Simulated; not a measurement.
# Si_In in In2O3 (R-3c), charge 0, part 2 of 2

One charge state (0) of a substitutional impurity in In2O3 (R-3c), run in a cell of 80 host atoms with 1 In taken out and 1 Si put in.

Plane-wave PAW DFT, r2SCAN; relaxation and single points of a defect supercell.

So far: The starting structure; Relaxation, r2SCAN.

**3. Single point on the relaxed structure**

Level of this step: plane-wave PAW DFT, r2SCAN; single point of a neutral defect supercell on the structure relaxed with r2SCAN; PAW set soft_1.

Defect states can disperse in a cell of this size, so the energy is taken again at a 2×2×2 shifted mesh, on the relaxed structure. This run also reports how far each state near the gap is spread, and the spin density at the nuclei.

The sampling is now a 2×2×2 shifted mesh.

q0_M1.point/input.yaml

```yaml
crystal:
  checkpoint: "../q0_M1.relax.run"
  host: checkpoint
basis:
  ecutwfc: 500
  xc_grid: 2
hamiltonian:
  xc: r2scan
  pseudopotentials: { kind: paw, paw: { folder: soft_1 } }
kpoints:
  mp_grid: { grid: [2, 2, 2], shift: [0.5, 0.5, 0.5] }
magnetization:
  spin_polarized: true
  initial_magnetization: 1
  spin_locking: { lock_magnetization: hard }
scf:
  occupations: { method: fermi_dirac, width: 0.01 }
  max_iter: 100
output:
  forces: true
  eigenvalues: true
  charged_corrections:
    epsilon: [5.22, 5.22, 4.98]
    static_epsilon: [12.14, 12.14, 15.15]
    defect_position: [0.428533, 0.428533, 0.428533]
  eigenstates: { localisation: true }
  populations: true
  efg: {}
checkpoint:
  read: "../q0_M1.relax.run"
  write: "../q0_M1.point.run"
  compress: false
  write_wavefunctions: false
  write_every: 100000
```

Started as:

```console
> dft run input.yaml --threads 4 --pin off --max-ram 15073MiB --backend cpu --events-out ev --progress --plain --runs-dir out
```

Numbers of over 12 decimals in the logs are rounded to 6 here.

Output:

```text
[...]
crystal.checkpoint: the structure is that of <dir>, a `relax` run, at its step 7: its result, under r2scan at a charge of 0 e; 80 atoms read, 0 with a starting moment; crystal.structure_sha256 for this input is
In: output.efg is read without spin–orbit coupling, which moves field gradients at and beside such atoms by some per cent and up to a factor of two; PAW files take it under magnetization.noncollinear and magnetization.spin_orbit
[...]
Crystal: 80 atoms, lattice volume = 1020.616 Å³
Basis set: ecut = 500 eV, 25859 PW (Γ), exchange–correlation on 180×180×180 points (8 copies of the dense FFT grid, shifted against one another)
Bands: 428, of which v1, the nominal top of the filled ones, is band 348 counted from 1 (347 counted from 0)
Symmetry: 1 space group operations
[...]
k-points: 4 of 8 (time reversal used)
[...]
Stability of the state it starts from, as read at its close in the collinear treatment: not read, because the mixer in use, unlike msr1, does not test its closes by its own steps (another_mixer); its run was given moments
Starting moments: Σ|m| = 1 μB on 80 of 80 sites; this step starts from the density that it was given
[...]
SCF iter   8: F=-201921.543739 eV  HF=-201921.543739 eV  |F-HF|=2.35e-8  |Δ(HF+E_count)|=   9.60e-8  Δρ=9.19e-7 (↑9.19e-7 ↓8.00e-7)  dr2=2.17e-8  dr2_τ=2.57e-10  dr2_m=3.92e-10  M=1.000 μB ∫|m|=1.055 μB  ethr=1.44e-11  ⟨swp⟩=5.2  Hψ=10402  notcnv=0
SCF 1 converged in 8 iterations: F = -201921.543739 eV  dr2 = 2.17e-8
[...]
this state was not tested for a lower state beside it, because the mixer in use, unlike msr1, does not test its closes by its own steps (another_mixer; see scf.mixing.algorithm and scf.lower_state_search)
SCF converged after 8 iterations
Magnetization: 1.0000 μB (348.0000 up, 347.0000 down)
Absolute magnetization: 1.0297 μB (∫|ρ↑−ρ↓|, with the PAW one-centre terms)
[...]
Per-site moments (μB) at R_I (Å): [(0.00310837, 0.873986), (0.00280514, 0.735595), (0.00367393, 0.883306), [... 77 left out ...]
Free energy (F): -201921.543739 eV
[...]
Internal energy: -201921.543739 eV  (E = F + TS)
E sigma→0 (E₀):  -201921.543739 eV
Fermi energy:    10.987045 (↑ 11.754567, ↓ 9.466870) eV
[...]
--- Forces (eV/Å), atoms counted from 1 ---
  atom   1  In     0.00003436    -0.00001567    -0.00714423
  atom   2  Si     0.00091063    -0.00030503    -0.00694842
  [... 13 atoms left out ...]
  atom  16  O     -0.01631001     0.03320476    -0.00040760
  [... 2 atoms left out ...]
  atom  19  O     -0.00061510     0.01459498     0.00660580
  [... 7 atoms left out ...]
  atom  27  O      0.03649425    -0.00233617    -0.00045981
  atom  28  O      0.01298293    -0.00658016     0.00693851
  [... 5 atoms left out ...]
  atom  34  In    -0.00795036    -0.00352469     0.00497338
  [... 10 atoms left out ...]
  atom  45  O     -0.02003407    -0.03080880    -0.00015097
  [... 4 atoms left out ...]
  atom  50  O     -0.01234706    -0.00760636     0.00613123
  [... 13 atoms left out ...]
  atom  64  In     0.00080064     0.00821149     0.00486097
  [... 16 atoms left out ...]
  max |Σ_I F_I| component: 1.69e-4 eV/Å
--- PAW observables at the nuclei: V_zz in 10²¹ V/m², potentials from the cell's mean, atoms counted from 1 ---
  atom   1  In V_zz =    +3.921276   η = 0.0004   by run symmetry: allowed
            electrostatic potential = -7942.078276 V   contact ρ = 1198058.941394 e/Å³   contact ρ_s (e/Å³): all electrons +2.177599, valence +2.117433
  atom   2  Si V_zz =    +1.263115   η = 0.0011   by run symmetry: allowed
[...]
atom  16  O  V_zz =    -5.191833   η = 0.8297   by run symmetry: allowed
[...]
atom  19  O  V_zz =    +7.346356   η = 0.8433   by run symmetry: allowed
[...]
atom  27  O  V_zz =    -5.192073   η = 0.8300   by run symmetry: allowed
[...]
atom  28  O  V_zz =    +7.346217   η = 0.8437   by run symmetry: allowed
[...]
atom  34  In V_zz =    +6.994294   η = 0.1397   by run symmetry: allowed
[...]
atom  45  O  V_zz =    -5.191589   η = 0.8294   by run symmetry: allowed
[...]
atom  50  O  V_zz =    +7.347005   η = 0.8435   by run symmetry: allowed
[...]
atom  64  In V_zz =    +6.995381   η = 0.1392   by run symmetry: allowed
[...]
--- Band table (eV; the first three rows and the last of 8) ---
[...]
[... further k-points left out ...]
--- Löwdin populations: 80 sites ---
  site symbol       q [e]    m [muB]
     0     In     11.7519     0.0159
     1     Si      2.4046     0.0060
  [... 13 atoms left out ...]
    15      O      6.7604     0.0085
  [... 2 atoms left out ...]
    18      O      6.7695     0.0092
  [... 7 atoms left out ...]
    26      O      6.7603     0.0085
    27      O      6.7696     0.0092
  [... 5 atoms left out ...]
    33     In     11.7577     0.0157
  [... 10 atoms left out ...]
    44      O      6.7604     0.0085
  [... 4 atoms left out ...]
    49      O      6.7695     0.0092
  [... 13 atoms left out ...]
    63     In     11.7577     0.0157
  [... 16 atoms left out ...]
  spilling = 0.003813 (of n_electrons = 695.000000)
```

Elapsed: 9.9 min, on 4 threads of Arm Neoverse V1, shared host; peak memory 11 GiB.

Under r2SCAN at a 2×2×2 shifted mesh the largest force component on this structure is 0.04 eV/Å.

States next to the filling edge at the first k-point, on the run's own zero (eigenstates.tsv). The participation number counts the atoms that a state is spread over, of 80; bands count from 0.

| spin | band | energy (eV) | occupation | participation | largest share on | share |
| --- | --- | --- | --- | --- | --- | --- |
| down | 341 | 8.270 | 1.00 | 31.8 | O20 | 0.07 |
| down | 342 | 8.287 | 1.00 | 39.2 | O38 | 0.05 |
| down | 343 | 8.315 | 1.00 | 39.3 | O20 | 0.05 |
| down | 344 | 8.361 | 1.00 | 31.9 | O19 | 0.07 |
| down | 345 | 8.416 | 1.00 | 16.0 | O19 | 0.12 |
| down | 346 | 8.418 | 1.00 | 14.7 | O50 | 0.13 |
| down | 347 | 10.502 | 0.00 | 79.1 | In71 | 0.02 |
| down | 348 | 12.307 | 0.00 | 78.9 | In71 | 0.02 |
| down | 349 | 13.488 | 0.00 | 68.0 | In11 | 0.03 |
| down | 350 | 13.556 | 0.00 | 70.9 | In53 | 0.02 |
| down | 351 | 13.608 | 0.00 | 41.7 | In71 | 0.09 |
| up | 342 | 8.269 | 1.00 | 39.0 | O38 | 0.05 |
| up | 343 | 8.297 | 1.00 | 39.1 | O20 | 0.05 |
| up | 344 | 8.342 | 1.00 | 32.0 | O19 | 0.07 |
| up | 345 | 8.399 | 1.00 | 15.8 | O19 | 0.12 |
| up | 346 | 8.402 | 1.00 | 14.6 | O50 | 0.13 |
| up | 347 | 10.466 | 1.00 | 79.0 | In71 | 0.02 |
| up | 348 | 12.273 | 0.00 | 78.8 | In71 | 0.02 |
| up | 349 | 13.450 | 0.00 | 67.8 | In11 | 0.03 |
| up | 350 | 13.520 | 0.00 | 70.7 | In53 | 0.02 |
| up | 351 | 13.570 | 0.00 | 41.0 | In71 | 0.10 |
| up | 352 | 13.634 | 0.00 | 54.6 | In11 | 0.04 |

Löwdin populations of the atoms near the centre, and their excess over far atoms of the same element, which can also hold differences between inequivalent host sites (the log counts sites from 0):

| atom | distance from the centre (Å) | electrons | excess |
| --- | --- | --- | --- |
| Si2 | 0.16 | 2.405 | - |
| O28 | 1.71 | 6.770 | -0.015 |
| O50 | 1.71 | 6.770 | -0.015 |
| O19 | 1.72 | 6.770 | -0.015 |
| O45 | 2.07 | 6.760 | -0.024 |
| O27 | 2.07 | 6.760 | -0.024 |
| O16 | 2.07 | 6.760 | -0.024 |
| In1 | 3.16 | 11.752 | -0.007 |

The atoms' spheres hold 0.52 of the 1 μB, none over 0.01 μB.

Isotropic hyperfine couplings from the contact spin densities (Fermi contact term with core polarisation, no dipolar part), the largest:

| atom | isotope | distance from the centre (Å) | contact spin density (e/Å³) | A (MHz) |
| --- | --- | --- | --- | --- |
| In71 | 115In | 6.59 | 3.58 | 523.1 |
| In53 | 115In | 4.06 | 2.91 | 425.5 |
| In63 | 115In | 4.05 | 2.91 | 425.5 |
| In33 | 115In | 4.06 | 2.91 | 425.4 |
| In11 | 115In | 3.51 | 2.78 | 406.6 |
| In21 | 115In | 3.51 | 2.78 | 406.6 |
| In41 | 115In | 3.51 | 2.78 | 406.6 |
| In4 | 115In | 6.40 | 2.70 | 394.3 |
| In14 | 115In | 6.38 | 2.67 | 390.2 |
| In44 | 115In | 6.38 | 2.67 | 390.2 |

**4. What came out**

```
charge                                                                 : 0
total moment                                                           : 1.00 μB, locked in the input
energy gained in the first finished relaxation of this state as set up : 4.83 eV, from the randomly displaced start
largest displacement from the ideal sites                              : 0.42 Å
neighbours of Si2                                                      : O 1.78, O 1.78, O 1.78, O 1.96, O 1.96, O 1.96 Å
move of Si2 off its site                                               : 0.16 Å
states at the filling edge                                             : highest filled above lowest empty
```

**Reading.** At charge 0 the cell relaxes by 4.83 eV from its start (a figure that depends in part on that start) in its first finished relaxation; after the last one (r2SCAN) atoms stand up to 0.42 Å from the ideal sites. The energy fell by 4.832 eV from the randomly displaced start; against the sites as typed, O50 ends farthest off, by 0.42 Å, once the mean shift is taken out. Under r2SCAN at a 2×2×2 shifted mesh, the highest filled level lies above the lowest empty one, over k-points or spin channels, under a smearing of 0.01 eV. Under r2SCAN the spin or a carrier reads as spread out; as far as it is, those hyperfine couplings shrink as the cell grows and aren't those of a centre alone. Keep in mind: r2SCAN makes the gap too small and tends to spread out bound carriers; spin–orbit coupling, which can matter with heavy atoms, is left out.

[Logs are printed without paths, hosts, clocks, repeated set-up lines and the standing remarks that a program may print on its own settings, such as how far it seeks lower states.]

[Hosts, paths, dates, database ids (printed as entryN), source tags and the programs' standing remarks are cut or masked in the printed files.]

[A defect's name tells the site on which it was built; relaxed atoms can leave that site.]

[For some hosts the program warned that the k-mesh of the response run may be too coarse for force constants and the static dielectric constant; such warnings are not shown here.]
